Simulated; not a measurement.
## ZnS: accuracy against cost in an optics calculation

Aim: the cheapest settings that give the static response of ZnS within 1 % of the best run.

Method: DFT, PBE, plane-wave PAW, default files, scalar-relativistic, independent-particle optical response without local fields.

The database entry behind the starting cell differs from later determinations by our own check (about 0.1 % short), so it need not match the best structure at ambient conditions.

## 1. Starting point

The structure is cubic, space group F-43m (No. 216). Conventional cell: a = 5.404 Å, b = 5.404 Å, c = 5.404 Å, α = 90.00°, β = 90.00°, γ = 90.00°. Nearest to Zn lie 4 S at 2.34 Å. Nearest to S lie 4 Zn at 2.34 Å. Farther neighbours and most contacts between anions are not listed.

Coordinates:

```cif
data_structure
_symmetry_space_group_name_H-M 'P 1'
_symmetry_Int_Tables_number 1
_cell_length_a 3.8212
_cell_length_b 3.8212
_cell_length_c 3.8212
_cell_angle_alpha 60.000
_cell_angle_beta 60.000
_cell_angle_gamma 60.000
_cell_volume 39.45
loop_
_atom_site_label
_atom_site_type_symbol
_atom_site_fract_x
_atom_site_fract_y
_atom_site_fract_z
_atom_site_occupancy
Zn1 Zn 0.75000 0.75000 0.75000 1
S2 S 0.00000 0.00000 0.00000 1
```

## 2. Ground state and bands

First the ground state: is it a metal or has it a gap?

Contents of input.yaml:

```yaml
crystal:
  lattice:
    - [0.0, 2.702, 2.702]
    - [2.702, 0.0, 2.702]
    - [2.702, 2.702, 0.0]
  atoms:
    - { symbol: Zn, position: [0.75, 0.75, 0.75] }
    - { symbol: S, position: [0.0, 0.0, 0.0] }
kpoints:
  mp_grid: { grid: [7, 7, 7] }
  band_path:
    path:
      - [[0.0, 0.0, 0.0], [0.5, 0.0, 0.5], [0.5, 0.25, 0.75], [0.375, 0.375, 0.75], [0.0, 0.0, 0.0], [0.5, 0.5, 0.5], [0.625, 0.25, 0.625], [0.5, 0.25, 0.75], [0.5, 0.5, 0.5], [0.375, 0.375, 0.75]]
      - [[0.625, 0.25, 0.625], [0.5, 0.0, 0.5]]
    npoints: 5
scf:
  occupations: { method: fermi_dirac, width: 0.05 }
  n_extra_bands: 6
hamiltonian:
  xc: pbe
  pseudopotentials: { kind: paw }
output:
  forces: true
  stress: true
  populations: true
  write_bands: true
```

Run with:

```
$ dft run input.yaml --threads 4 --pin off --max-ram 8192MiB --backend cpu --events-out ev --progress --plain --runs-dir out
```

What it wrote:

```text
[...]
Crystal: 2 atoms, lattice volume = 39.454 Å³
Basis set: ecut = 420 eV, 749 PW (Γ), exchange–correlation on 54×54×54 points (8 copies of the dense FFT grid, shifted against one another)
Bands: 15, of which v1, the nominal top of the filled ones, is band 9 counted from 1 (8 counted from 0)
[...]
Space group: F-43m (ITA 216), of the structure as read, at distance tolerance 3.4e-5 Å
k-points: 20 of 343 (time reversal used)
[...]
preconditioner: auto → none  [insulator: Δε(μ)=2.102 eV  Ē_g=13.920 eV  σ=0.050 eV  W_gap=1.00  n_scr=14 (ndim 8)  ℏωp=25.1 eV  f_vac=0.026  D(μ)=0.00/eV (n_scr^D=0)  ε∞_Penn≈4.2]
[...]
SCF 1 converged in 6 iterations: F = -4222.729281 eV  dr2 = 1.96e-9
[...]
SCF converged after 6 iterations
Free energy (F): -4222.729281 eV
[...]
Fermi energy:    6.872825 eV
[...]
```

Elapsed: 0.72 s, on 4 threads of Arm Neoverse V2, shared host; peak memory 0.3 GiB.

There is a gap, 2.11 eV on the path, so no carriers' term is needed. The cell is left with a pressure of 1.6 GPa, as it stands unrelaxed at this level.

## 3. Spectrum

With the density converged, the vertical transitions are summed over the zone.

input.yaml, the sections that differ from step 2:

```yaml
kpoints:
  mp_grid: { grid: [7, 7, 7] }
scf:
  occupations: { method: fixed }
output:
  optics:
    e_range: [0, 15]
    de: 0.05
    sigma: 0.15
    nscf_kmesh: { grid: [12, 12, 12] }
    bands: { spectra_wanted_up_to: 15 }
# crystal, hamiltonian: as in step 2
```

What it wrote:

```text
[...]
Crystal: 2 atoms, lattice volume = 39.454 Å³
Basis set: ecut = 420 eV, 749 PW (Γ)
Bands: 13, of which v1, the nominal top of the filled ones, is band 9 counted from 1 (8 counted from 0)
[...]
k-points: 20 of 343 (time reversal used)
[...]
SCF 1 converged in 8 iterations: F = -4222.729307 eV  dr2 = 3.64e-12
[...]
SCF converged after 8 iterations
Free energy (F): -4222.729307 eV
[...]
Fermi energy:    5.787483 eV
[...]
(head of the table of spectra)
# eps_inf(xx yy zz) = 6.305736 6.305736 6.305736
# eps_inf_bands = all
# eps_inf_summed_bands(xx yy zz) = 6.227920 6.227920 6.227920
# eps_inf_completed(xx yy zz) = 6.305736 6.305736 6.305736
# k_sum = mesh_cells
# eps2_relative_error = 0.0005
# eps_inf_relative_error = 0.0038
# f_sum_n_eff(xx yy zz) = 8.371778 8.371778 8.371778 of n_electrons = 18.000000
# f_sum_n_eff_momentum_only(xx yy zz) = 9.295725 9.295725 9.295725
# n_bands = 24
# n_bands_set_by = photon_energy
# valid_up_to_ev = 23.772656
# evaluated_top_ev = 42.050000
# all_electron_strengths = true
# band_completion = completed
# lanczos_steps = 8
# wanted_up_to_ev = 15.000000
# change_inside_cells = 0.0001 (estimated)
```

Wall time 5.5 s (4 threads); peak memory 0.54 GiB; 20 s of CPU time.

The Im ε, any direction has structure finer than the step of the table below, so its rows give means over 0.5 eV, whole bins alone (the curve runs from 0 to 15 eV). Peaks (eV: height): 5.95: 19.6, 7.40: 9.93.

The Im ε, any direction by photon energy; means over each step:

```tsv
photon energy (eV)	Im ε, any direction
1.5	0
2.0	0.127
2.5	0.815
3.0	1.23
3.5	1.74
4.0	3.82
4.5	6.14
5.0	5.43
5.5	7.20
6.0	16.3
6.5	9.50
7.0	6.86
7.5	9.22
8.0	7.48
8.5	5.09
9.0	3.81
9.5	2.79
10.0	2.50
10.5	2.77
11.0	2.04
11.5	1.59
12.0	1.58
12.5	1.36
13.0	1.09
13.5	1.06
14.0	0.863
14.5	0.618
```

## 4. K-mesh of the sum at mesh points

A plain sum over mesh points converges slowly, because sharp features of the joint density of states are sampled at few places.

Changes to input.yaml since step 3:

```diff
@@ -20,3 +20,4 @@
     sigma: 0.15
-    nscf_kmesh: { grid: [12, 12, 12] }
+    nscf_kmesh: { grid: [5, 5, 5] }
+    kdotp_interpolation: "off"
     bands: { spectra_wanted_up_to: 15 }
```

The other runs of the series differ from it in this setting alone.

```tsv
k-mesh of the sum at mesh points	electronic dielectric constant ε∞, mean over x, y and z (by symmetry where fewer were run)	against the last (%)	curve against the last (%)	time	memory (GiB)
5×5×5	7.16	+13.54	69.5	1.3 s	0.28
6×6×6	6.7	+6.26	49.2	1.4 s	0.29
8×8×8	6.398	+1.46	34.4	1.8 s	0.3
11×11×11	6.318	+0.20	21.1	2.6 s	0.33
14×14×14	6.308	+0.03	13.5	3.9 s	0.38
19×19×19	6.306	+0.00	0.0	7.3 s	0.5
```

The curve's departure is the area between Im ε of a run and of the last, over the area under the last, as far as both reach. Times are for 4 threads of Arm Neoverse V2, shared host.

The Im ε has structure finer than the step of the table below, so its rows give means over 0.5 eV, whole bins alone (the curve runs from 0 to 15 eV). Peaks (eV: height): 5×5×5 2.10: 7.51, 3.70: 15.1, 4.15: 14.3, 5.15: 10.8, 5.75: 44.1, 7.45: 12.0, 9.20: 8.27; 11×11×11 4.05: 6.22, 4.65: 8.88, 5.95: 16.4, 6.40: 15.2, 7.50: 11.1, 7.95: 9.80; 19×19×19 5.90: 18.6, 7.40: 10.5.

The runs together. Im ε against photon energy; means over each step:

```tsv
photon energy (eV)	5×5×5	11×11×11	19×19×19
1.5	0.00174	1.6e-4	3.2e-5
2.0	3.62	0.340	0.118
2.5	0.385	0.721	0.798
3.0	9.8e-5	1.15	1.19
3.5	5.32	1.65	1.79
4.0	8.94	4.31	3.82
4.5	1.39	5.99	6.14
5.0	5.27	4.91	5.55
5.5	14.0	8.39	7.03
6.0	18.1	13.8	16.6
6.5	2.92	12.3	9.44
7.0	4.10	5.47	6.52
7.5	11.3	9.15	9.48
8.0	5.00	7.78	7.23
8.5	6.32	5.22	5.34
9.0	4.40	3.53	3.78
9.5	3.70	3.02	2.70
10.0	4.27	2.35	2.55
10.5	2.08	2.90	2.77
11.0	1.73	1.99	2.01
11.5	1.15	1.53	1.63
12.0	1.09	1.71	1.56
12.5	0.946	1.26	1.37
13.0	2.24	1.18	1.09
13.5	0.662	0.888	1.04
14.0	0.629	1.02	0.880
14.5	0.928	0.584	0.613
```

From 11×11×11 on, the result stays within 1 % of the last run, at 36 % of its time. The curve still moves by 14 % between the last two runs.

## 5. K-mesh with k·p interpolation

Interpolation inside the mesh's cells should converge on much coarser meshes.

Changes to input.yaml since step 4:

```diff
@@ -20,4 +20,3 @@
     sigma: 0.15
-    nscf_kmesh: { grid: [5, 5, 5] }
-    kdotp_interpolation: "off"
+    nscf_kmesh: { grid: [4, 4, 4] }
     bands: { spectra_wanted_up_to: 15 }
```

The other runs of the series differ from it in this setting alone.

```tsv
k-mesh with k·p interpolation	electronic dielectric constant ε∞, mean over x, y and z (by symmetry where fewer were run)	against the last (%)	main peak (eV)	curve against the last (%)	time	memory (GiB)
4×4×4	6.307	+0.02	5.94	0.3	1.6 s	0.39
6×6×6	6.306	+0.01	5.94	0.1	2.3 s	0.42
8×8×8	6.306	+0.00	5.94	0.0	3.6 s	0.45
12×12×12	6.306	+0.00	5.94	0.0	5.5 s	0.54
16×16×16	6.306	+0.00	5.94	0.0	9.3 s	0.68
```

Times are for 4 threads of Arm Neoverse V2, shared host.

The Im ε has structure finer than the step of the table below, so its rows give means over 0.5 eV, whole bins alone (the curve runs from 0 to 15 eV). Peaks (eV: height): 4×4×4 5.95: 19.5, 7.40: 9.91; 8×8×8 = 16×16×16 5.95: 19.6, 7.40: 9.92.

The runs together. Table of Im ε by photon energy; means over each step:

```tsv
photon energy (eV)	4×4×4	8×8×8 = 16×16×16
1.5	0	0
2.0	0.131	0.127
2.5	0.813	0.816
3.0	1.23	1.23
3.5	1.75	1.74
4.0	3.82	3.82
4.5	6.14	6.14
5.0	5.43	5.43
5.5	7.20	7.20
6.0	16.3	16.3
6.5	9.54	9.51
7.0	6.87	6.86
7.5	9.22	9.22
8.0	7.48	7.48
8.5	5.10	5.09
9.0	3.81	3.81
9.5	2.80	2.79
10.0	2.50	2.50
10.5	2.77	2.77
11.0	2.04	2.04
11.5	1.59	1.59
12.0	1.58	1.58
12.5	1.36	1.36
13.0	1.10	1.09
13.5	1.06	1.06
14.0	0.861	0.863
14.5	0.622	0.618
```

Even the cheapest run, 4×4×4, lies within 1 % of the last. The whole curve is within 5 % from 4×4×4 on.

## 6. Number of bands

Each empty band adds transitions at higher energy and a little to the static response.

Changes to input.yaml since step 5:

```diff
@@ -20,3 +20,3 @@
     sigma: 0.15
-    nscf_kmesh: { grid: [4, 4, 4] }
-    bands: { spectra_wanted_up_to: 15 }
+    nscf_kmesh: { grid: [12, 12, 12] }
+    bands: { spectra_wanted_up_to: 6 }
```

The other runs of the series differ from it in this setting alone.

```tsv
number of bands	ε∞ from the summed bands alone	against the last (%)	main peak (eV)	time	memory (GiB)
15 bands	6.149	-2.08	5.94	4.2 s	0.44
19 bands	6.206	-1.17	5.94	5 s	0.49
24 bands	6.228	-0.83	5.94	5.5 s	0.54
35 bands	6.254	-0.42	5.94	7.7 s	0.61
58 bands	6.28	+0.00	5.94	15 s	0.73
```

Times are for 4 threads of Arm Neoverse V2, shared host.

The runs together. The Im ε, 15 bands = 24 bands = 58 bands by photon energy; read off at these points:

```tsv
photon energy (eV)	Im ε, 15 bands = 24 bands = 58 bands
1.750	7.8e-5
2.000	0.0478
2.250	0.495
2.500	0.838
2.750	1.04
3.000	1.23
3.250	1.43
3.500	1.71
3.750	2.18
4.000	3.47
4.250	6.27
4.500	6.18
4.750	5.68
5.000	5.39
5.250	5.34
5.500	6.10
5.750	13.1
5.950	19.6
6.000	18.9
6.250	12.1
6.500	9.41
6.750	7.32
7.000	6.46
7.250	8.11
7.400	9.92
7.500	9.61
7.750	8.75
8.000	7.47
8.250	6.04
```

From 24 bands on, the result stays within 1 % of the last run, at 37 % of its time. With the program's estimate for the higher bands added, the runs give 6.306 to 6.307, so the estimate removes most of this error.

## 7. Basis size

The basis has to describe filled and empty states alike.

Changes to input.yaml since step 6:

```diff
@@ -15,2 +15,4 @@
   pseudopotentials: { kind: paw }
+basis:
+  ecutwfc: 230.0
 output:
@@ -21,2 +23,2 @@
     nscf_kmesh: { grid: [12, 12, 12] }
-    bands: { spectra_wanted_up_to: 6 }
+    bands: { spectra_wanted_up_to: 15 }
```

The other runs of the series differ from it in this setting alone.

```tsv
basis size	electronic dielectric constant ε∞, mean over x, y and z (by symmetry where fewer were run)	against the last (%)	main peak (eV)	curve against the last (%)	time	memory (GiB)
230 eV	6.079	-3.58	6.04	12.6	3.5 s	0.49
290 eV	6.254	-0.80	5.96	2.9	4.2 s	0.51
360 eV	6.304	-0.00	5.94	0.2	4.7 s	0.53
420 eV	6.306	+0.02	5.94	0.0	5.5 s	0.54
520 eV	6.304	+0.00	5.94	0.0	7 s	0.56
670 eV	6.304	+0.00	5.94	0.0	10 s	0.6
```

Times are for 4 threads of Arm Neoverse V2, shared host.

From 290 eV on, the result stays within 1 % of the last run, at 41 % of its time. The whole curve is within 5 % from 290 eV on.

## 8. K-mesh of the static perturbation run

This series holds local fields and the functional's kernel, unlike the sums above. Perturbation theory needs no empty bands, but the field response converges with the mesh more slowly than the energy.

input.yaml, the sections that differ from step 7:

```yaml
kpoints:
  mp_grid: { grid: [4, 4, 4] }
dielectric:
  field_mesh: kpoints
# crystal, scf, hamiltonian: as in step 7
# basis: removed
# output: removed
```

The other runs of the series differ from it in this setting alone.

```tsv
k-mesh of the static perturbation run	electronic dielectric constant ε∞, mean over x, y and z (by symmetry where fewer were run)	against the last (%)	time	memory (GiB)
4×4×4	5.454	-7.87	1.2 s	0.32
5×5×5	5.675	-4.13	1.5 s	0.34
7×7×7	5.856	-1.06	2.8 s	0.39
10×10×10	5.919	+0.00	7 s	0.55
```

Times are for 4 threads of Arm Neoverse V2, shared host.

The last two runs still differ by 1.1 %, so the k-mesh of the static perturbation run isn't converged to 1 % within this series.

## 9. Summary of results

| Quantity | Value |
| --- | --- |
| k-mesh of the sum at mesh points | 11×11×11 (6.318, 2.6 s) |
| k-mesh with k·p interpolation | 4×4×4 (6.307, 1.6 s) |
| number of bands | 24 bands (6.228, 5.5 s) |
| basis size | 290 eV (6.254, 4.2 s) |
| k-mesh of the static perturbation run | not converged (5.919, 7 s) |

**Reading.** Settings that hold the static response within 1 %: k-mesh of the sum at mesh points: 11×11×11; basis size: 290 eV; number of bands (summed bands alone): 24 bands; k-mesh with k·p interpolation: 4×4×4. Not converged here: k-mesh of the static perturbation run. The static response is most sensitive to the k-mesh of the sum at mesh points, where the cheapest run is off by 13.5 %. For the whole curve within 5 %: k-mesh with k·p interpolation: 4×4×4; basis size: 290 eV. Converging each setting alone doesn't prove that they hold together. Convergence concerns the numerics only. In the base spectrum excitons and phonon-assisted transitions are missing, and so are local fields; PBE gaps are as a rule too small, which pulls the onset down and ε∞ up. In the base run ε includes the program's bounded estimate of what the bands above those summed add.

[Logs are printed without paths, hosts, clocks, repeated set-up lines and the standing remarks that a program may print on its own settings, such as how far it seeks lower states.]

[Hosts, paths, dates, database ids (printed as entryN), source tags and the programs' standing remarks are cut or masked in the printed files.]
